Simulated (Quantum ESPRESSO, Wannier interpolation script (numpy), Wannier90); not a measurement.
# Spin Hall response of ZrC, part 2 of 2

How well does ZrC turn a charge current into a spin current?

Quantum ESPRESSO and Wannier90; PBE, plane waves, spinors with spin–orbit coupling; Wannier interpolation.

So far. Step 2 (SCF on spinors): The run, held to time reversal, converged; its Fermi energy lies at 14.63 eV on this program's zero.

The database entry behind the starting cell differs from later determinations by our own check (an axis about 0.7 % long against later determinations), so it need not match the best structure at ambient conditions.

## (7) Check of the interpolation

Level of this step: PBE plane-wave DFT on spinors with spin-orbit coupling, PseudoDojo norm-conserving fully relativistic potentials; Wannier interpolation (Wannier90).

Before any sum the model is held against the path.

w.win

```
(the same file with)
geninterp = true
```

Launch:

```bash
OMP_NUM_THREADS=1 postw90.x w > geninterp.out
```

Log:

```text
[excerpt: banners, tables of k-points and intermediate centres left out]
                                    SYSTEM
                                    ------
                              Lattice Vectors (Ang)
                    a_1     0.000000   2.365000   2.365000
                    a_2     2.365000   0.000000   2.365000
                    a_3     2.365000   2.365000   0.000000
                   Unit Cell Volume:      26.45595  (Ang^3)
                        Reciprocal-Space Vectors (Ang^-1)
                    b_1    -1.328369   1.328369   1.328369
                    b_2     1.328369  -1.328369   1.328369
                    b_3     1.328369   1.328369  -1.328369
 *----------------------------------------------------------------------------*
 |   Site       Fractional Coordinate          Cartesian Coordinate (Ang)     |
 +----------------------------------------------------------------------------+
 | zr   1   0.50000   0.50000   0.50000   |    2.36500   2.36500   2.36500    |
 | c    1   0.00000   0.00000   0.00000   |    0.00000   0.00000   0.00000    |
 *----------------------------------------------------------------------------*
 *-------------------------------- POSTW90 -----------------------------------*
 |  Number of Wannier Functions               :                26             |
 |  Number of electrons per state             :                 1             |
 |  Scissor shift applied to conduction bands :             0.000             |
 |  Number of valence bands                   :       not defined             |
 |  Fermi energy (eV)                         :             0.000             |
 |  Output verbosity (1=low, 5=high)          :                 1             |
 |  Timing Level (1=low, 5=high)              :                 1             |
[... cut ...]
 |  Global interpolation k-points defined     :                 F             |
 *----------------------------------------------------------------------------*
 *----------------------------------------------------------------------------*
 *------------------------Generic Band Interpolation--------------------------*
 |  Compute Properties at given k-points      :                 T             |
 |  Calculate band gradients                  :                 F             |
 |  Write data into a single file             :                 T             |
 *----------------------------------------------------------------------------*
 *---------------------------------- K-MESH ----------------------------------*
 +----------------------------------------------------------------------------+
 |                    Distance to Nearest-Neighbour Shells                    |
 |                    ------------------------------------                    |
 |          Shell             Distance (Ang^-1)          Multiplicity         |
 |          -----             -----------------          ------------         |
 +----------------------------------------------------------------------------+
 | The b-vectors are chosen automatically                                     |
 | The following shells are used:                       1                     |
 +----------------------------------------------------------------------------+
 |                        Shell   # Nearest-Neighbours                        |
 |                        -----   --------------------                        |
 |                          1               8                                 |
 +----------------------------------------------------------------------------+
 | Completeness relation is fully satisfied [Eq. (B1), PRB 56, 12847 (1997)]  |
 +----------------------------------------------------------------------------+
 |                  b_k Vectors (Ang^-1) and Weights (Ang^2)                  |
 |                  ----------------------------------------                  |
 |            No.         b_k(x)      b_k(y)      b_k(z)        w_b           |
 |            ---        --------------------------------     --------        |
 +----------------------------------------------------------------------------+
 |                           b_k Directions (Ang^-1)                          |
 |                           -----------------------                          |
 |            No.           x           y           z                         |
 |            ---        --------------------------------                     |
 +----------------------------------------------------------------------------+
 Reading restart information from file w.chk :
 written on   at 07:48:28 ... done
 *---------------------------------------------------------------------------*
 |                      Generic Band Interpolation routines                  |
 *---------------------------------------------------------------------------*
 |                                All done.                                  |
 *---------------------------------------------------------------------------*
 *===========================================================================*
 *===========================================================================*
 All done: postw90 exiting
```

Wannier model against the run's bands. The electronic bands at the labelled points (eV, zero at the Fermi level; # counts the bands kept):

```
  point     #1     #2     #3     #4     #5     #6     #7     #8
      Γ   0.94   0.94   1.00   1.00   1.00   1.00   1.10   1.10
halfway  -3.16  -3.16  -0.51  -0.51  -0.37  -0.37  -0.29  -0.29
      X  -2.04  -2.04  -1.70  -1.70   0.05   0.05   0.16   0.16
halfway  -2.15  -2.15  -2.02  -2.02  -0.51  -0.51   0.42   0.42
      U  -2.98  -2.98  -2.25  -2.25  -1.50  -1.50   1.58   1.58
halfway  -3.25  -3.25  -2.31  -2.31  -2.06  -2.06   3.31   3.31
      K  -2.98  -2.98  -2.25  -2.25  -1.50  -1.50   1.58   1.58
halfway  -3.31  -3.31  -2.20  -2.20  -1.72  -1.72   2.32   2.32
      Γ   0.94   0.94   1.00   1.00   1.00   1.00   1.10   1.10
halfway  -2.67  -2.67  -1.68  -1.68  -1.66  -1.66   2.59   2.59
      L  -5.16  -5.16  -2.85  -2.85  -2.83  -2.83   4.59   4.59
```

The same for DFT:

```
point     #1     #2     #3     #4     #5     #6    #7    #8
    Γ   0.94   0.94   1.00   1.00   1.00   1.00  1.10  1.10
    X  -2.06  -2.06  -1.66  -1.66   0.03   0.03  0.14  0.14
    U  -2.97  -2.97  -2.25  -2.25  -1.50  -1.50  1.53  1.53
    K  -2.97  -2.97  -2.25  -2.25  -1.50  -1.50  1.53  1.53
    Γ   0.94   0.94   1.00   1.00   1.00   1.00  1.10  1.10
    L  -5.18  -5.18  -2.84  -2.84  -2.82  -2.82  4.43  4.43
```

Numbers from this step:

* miss along the path near the Fermi energy, r.m.s.: 0.0168 eV
* miss along the path near the Fermi energy, largest: 0.0775 eV

## (8) Berry-phase sums

The spin Berry curvature peaks sharply where spin–orbit coupling splits states near the Fermi energy, so the sum is repeated on finer meshes, and a temperature smooths the occupation step.

A script takes Wannier90's subspace and gauge as they are, with no iterations of its own, and reads the exact spin matrices. Pairs of states closer than 0.02 eV are damped in the spin and orbital sums (the key broadening serves the optics alone). Meshes are rounded to multiples of the Wannier mesh, and the results are averaged over the point group, which imposes its zeros and equalities. 

berry.in

```
seed = w
model = wannier90
reduce_mesh = true
fermi_energy = 14.62509
temperature = 300
threads = 4
electrons = 8
meshes = 35 35 35  75 75 75  115 115 115
outer_window = 3.22 52.64
frozen_window = 3.22 17.63
broadening = 0.05
```

Launch:

```bash
python berry.py berry.in
```

Log:

```text
Wannier interpolation of Berry-phase quantities

 bands 54, functions 26, k-points 125 (5 5 5), neighbours 8
 states in the outer window: 46 to 52; frozen: 8 to 18
 subspace: Omega_I = 22.0794 A^2 [...]; least singular value of the projections 3.34e-02; [...]; share on the trial orbitals 0.9664
 total spread 38.6420 A^2
   n      centre (A)                     spread (A^2)
   1    2.3650    2.3650    2.3650     2.4074
   2    2.3650    2.3650    2.3650     2.4074
   3    2.3650    2.3650    2.3650     2.5674
   4    2.3650    2.3650    2.3650     2.5674
   5    2.3650    2.3650    2.3650     2.5674
   6    2.3650    2.3650    2.3650     2.5674
[...]
sums are averaged over 96 operations of the point group (48 with time reversal)
 Fermi level of the model for 8 electrons at 300 K: 14.6922 eV (+67 meV from the typed one)
 model ready after 4 s

 anomalous Hall conductivity at the Fermi level (S/cm)
   mesh            T = 0: yz          zx          xy    |  T: yz          zx          xy       seconds   points summed
   35   35   35          0.0         0.0         0.0  |         0.0         0.0         0.0      14.0     42875
   75   75   75          0.0         0.0         0.0  |         0.0         0.0         0.0       4.7     15000
  115  115  115          0.0         0.0         0.0  |         0.0         0.0         0.0      13.7     45500
 mesh 35 35 35: spin Hall z:xy x:yz y:zx    -366.9    -366.9    -366.9; orbital     488.4     488.4     488.4; Nernst   0.000   0.000   0.000
 mesh 75 75 75: spin Hall z:xy x:yz y:zx    -366.2    -366.2    -366.2; orbital     485.2     485.2     485.2; Nernst   0.000   0.000   0.000
 mesh 115 115 115: spin Hall z:xy x:yz y:zx    -366.8    -366.8    -366.8; orbital     485.8     485.8     485.8; Nernst   0.000   0.000   0.000
 largest part removed by the averaging on the shifted mesh 35 35 35 (noise of model and mesh): ahc 0, shc 2, ohc 40

 at the Fermi level, T = 300 K: states below 8.000, density of states 0.270 /eV a cell
[...]
plasma energies xx yy zz (eV):    3.107    3.107    3.107
[...]
spin Hall conductivity ((hbar/e) S/cm); rows current, columns field
   x         0.0        0.0        0.0
             0.0        0.0     -366.8
             0.0      366.8        0.0
   y         0.0        0.0      366.8
             0.0        0.0        0.0
          -366.8        0.0        0.0
   z         0.0     -366.8        0.0
           366.8        0.0        0.0
             0.0        0.0        0.0
 orbital (atom-centred) Hall conductivity ((hbar/e) S/cm); rows current, columns field
   x         0.0        0.0        0.0
             0.0        0.0      485.8
             0.0     -485.8        0.0
   y         0.0        0.0     -485.8
             0.0        0.0        0.0
           485.8        0.0        0.0
   z         0.0      485.8        0.0
          -485.8        0.0        0.0
             0.0        0.0        0.0
[...]
done after 37 s
```

Elapsed: 37 s, on 4 threads; peak memory 0.36 GiB; 2.3 min of CPU time.

Counting electrons on the dense mesh moves the Fermi energy by +67 meV from the typed one; the mesh and smearing of the self-consistent run and the miss of the model all enter. All sums of the script use the moved value.

The model follows the run's bands within 1.5 eV of the Fermi energy to 17 meV r.m.s. and 78 meV at worst, inside the 50 and 400 meV that were set as limits.

On the meshes from coarse to fine the spin Hall component z:xy at 300 K reads -367, -366 and -367 (hbar/e) S/cm. The last step changes it by under 1 %, so at the Fermi energy the sum has settled for this model.

T = 300 K, mesh [115, 115, 115]. Spin Hall conductivity, z:xy = x:yz = y:zx against shift of the Fermi energy, zero at the neutral filling:

shift of the Fermi energy (eV), spin Hall conductivity, z:xy = x:yz = y:zx ((hbar/e) S/cm) and a bar from the least value:
```
    -1.50         19 ##############################
    -1.35         17 ##############################
    -1.20         12 ##############################
    -1.05          4 #############################
    -0.95         -5 #############################
    -0.80        -23 ############################
    -0.65        -57 ##########################
    -0.50       -157 ####################
    -0.35       -508 
    -0.20       -447 ###
    -0.05       -410 ######
     0.00       -367 ########
     0.05       -294 ############
     0.20       -108 #######################
     0.35        -66 #########################
     0.50        -45 ##########################
     0.65        -31 ###########################
     0.80        -32 ###########################
     0.95        -37 ###########################
     1.05        -24 ############################
     1.20          4 #############################
     1.35         -5 #############################
     1.50        -25 ###########################
```

Lorentzian half width 0.05 eV; sound only where both levels lie in the frozen window. The interband conductivity, Re xx = Re yy = Re zz by photon energy:

```csv
photon energy (eV),"interband conductivity, Re xx = Re yy = Re zz (S/cm)"
0.000,688
0.200,1730
0.400,2230
0.600,3250
0.800,3482
1.000,3458
1.200,3488
1.400,3586
1.600,3801
1.800,4260
2.000,4441
2.200,4442
2.400,4441
2.600,4400
2.800,4469
3.000,4510
3.200,4627
3.400,4839
3.600,5051
3.800,5223
4.000,5449
4.200,5811
4.400,6361
4.600,6164
4.800,6043
5.000,5993
5.200,5972
5.400,5992
5.600,6310
5.800,6637
6.000,6949
```

## (9) Spin Hall conductivity by postw90

postw90 gives one component by its own formula, as a check of size and sign.

w.win

```
(the same file with)
berry = true
berry_task = shc
shc_method = qiao
berry_kmesh = 20 20 20
shc_alpha = 1
shc_beta = 2
shc_gamma = 3
kubo_adpt_smr = false
kubo_smr_fixed_en_width = 0.05
fermi_energy_min = 13.6251
fermi_energy_max = 15.6251
fermi_energy_step = 0.1
```

Launch:

```bash
OMP_NUM_THREADS=1 mpirun -n 4 postw90.x w > shc.out
```

Log:

```text
[excerpt: banners, tables of k-points and intermediate centres left out]
                                    SYSTEM
                                    ------
                              Lattice Vectors (Ang)
                    a_1     0.000000   2.365000   2.365000
                    a_2     2.365000   0.000000   2.365000
                    a_3     2.365000   2.365000   0.000000
                   Unit Cell Volume:      26.45595  (Ang^3)
                        Reciprocal-Space Vectors (Ang^-1)
                    b_1    -1.328369   1.328369   1.328369
                    b_2     1.328369  -1.328369   1.328369
                    b_3     1.328369   1.328369  -1.328369
 *----------------------------------------------------------------------------*
 |   Site       Fractional Coordinate          Cartesian Coordinate (Ang)     |
 +----------------------------------------------------------------------------+
 | zr   1   0.50000   0.50000   0.50000   |    2.36500   2.36500   2.36500    |
 | c    1   0.00000   0.00000   0.00000   |    0.00000   0.00000   0.00000    |
 *----------------------------------------------------------------------------*
 *-------------------------------- POSTW90 -----------------------------------*
 |  Number of Wannier Functions               :                26             |
 |  Number of electrons per state             :                 1             |
 |  Scissor shift applied to conduction bands :             0.000             |
 |  Number of valence bands                   :       not defined             |
 |  Fermi energy     :      21 steps from   13.625 to   15.625 eV             |
 |  Output verbosity (1=low, 5=high)          :                 1             |
 |  Timing Level (1=low, 5=high)              :                 1             |
[... cut ...]
 +----------------------------------------------------------------------------+
 | Completeness relation is fully satisfied [Eq. (B1), PRB 56, 12847 (1997)]  |
 +----------------------------------------------------------------------------+
 |                  b_k Vectors (Ang^-1) and Weights (Ang^2)                  |
 |                  ----------------------------------------                  |
 |            No.         b_k(x)      b_k(y)      b_k(z)        w_b           |
 |            ---        --------------------------------     --------        |
 +----------------------------------------------------------------------------+
 |                           b_k Directions (Ang^-1)                          |
 |                           -----------------------                          |
 |            No.           x           y           z                         |
 |            ---        --------------------------------                     |
 +----------------------------------------------------------------------------+
 Reading restart information from file w.chk :
 written on   at 07:48:28 ... done
 Reading overlaps from w.mmn in get_AA_R
 Reading spin matrices from w.spn in get_SS_R : Created
 Reading spin matrices from w.spn in get_SHC_R : Created
 Reading overlaps from w.mmn in get_SHC_R
 Properties calculated in module  b e r r y
   * Spin Hall Conductivity
     Qiao's SHC (Phys.Rev.B 98.214402)
     Fermi energy scan
 Calculation started
   k-points       wall      diff
 Interpolation grid: 20 20 20
 Using fixed smearing
       fixed smearing width    0.050 eV
 Output data files related to Spin Hall conductivity:
   * w-shc-fermiscan.dat
 All done: postw90 exiting
```

T = 0 K, mesh [20, 20, 20]. The spin Hall conductivity, z:xy by shift of the Fermi energy, zero at the Fermi energy typed for the model:

```
shift of the Fermi energy (eV)  spin Hall conductivity, z:xy ((hbar/e) S/cm)
                        -1.000                                           4.8
                        -0.900                                          -9.3
                        -0.800                                         -21.1
                        -0.700                                         -35.7
                        -0.600                                         -48.9
                        -0.500                                          31.6
                        -0.400                                         -24.1
                        -0.300                                          -480
                        -0.200                                          -206
                        -0.100                                          -435
                         0.000                                          -410
                         0.100                                          -292
                         0.200                                          -118
                         0.300                                           -75
                         0.400                                         -65.7
                         0.500                                         -34.7
                         0.600                                         -33.4
                         0.700                                         -30.6
                         0.800                                         -28.4
                         0.900                                         -23.8
                         1.000                                         -64.8
```

The scan is centred on the Fermi energy typed for the model. At zero temperature and on this coarse mesh it is a rough check: at zero shift it gives -410, and the dense sum at 300 K gave -367 for this component, at a Fermi energy moved by +67 meV. The two also damp close pairs of states differently (0.05 and 0.02 eV), which matters where spin–orbit splittings are that small.

## (10) Size in conductance quanta

The volume an atom is 13.23 Å³, and its cube root, d = 2.36 Å, serves as a length scale. One conductance quantum over that length gives (e²/h)/d = 3.874×10⁻⁵ S / 2.36×10⁻⁸ cm = 1642 S/cm. The computed -367 (ħ/e) × S/cm is -0.22 of that. For a sample with a resistivity of 50 μΩ cm (σ = 2×10⁴ S/cm, a value assumed for the example) the spin Hall angle, θ = (2e/ħ) σ_s/σ, would be 2 × -367/20000 = -3.7 %; authors who leave out the factor 2 quote half of that.

## (11) Results

* spin Hall conductivity z:xy (spin:current,field) at 300 K: -367 (hbar/e) S/cm
* Wannier functions: 26, miss along the path 17 meV r.m.s. near the Fermi energy

**Reading.** The spin Hall conductivity z:xy is -367 (hbar/e) S/cm. Within ±1.0 eV this spin Hall component is largest in size, about -508, with the Fermi energy shifted by -0.35 eV; away from zero shift the mesh wasn't checked. Only the intrinsic part is computed; wherever there are carriers, scattering adds side-jump and skew parts of either sign.

[Logs and program files are shortened in this print: banners, set-up blocks, solver, clock and traceback lines can be left out without a mark of their own.]

[Logs are printed without paths, hosts, clocks, repeated set-up lines and the standing remarks that a program may print on its own settings, such as how far it seeks lower states.]

[Hosts, paths, dates, database ids (printed as entryN), source tags and the programs' standing remarks are cut or masked in the printed files.]

[Where a cell is said to come from a database of computed structures, the database is the Materials Project.]

[Lattice constants of own cells that a recipe calls measured were typed without a cited source.]

[This study's Quantum ESPRESSO runs used version 7.5.]
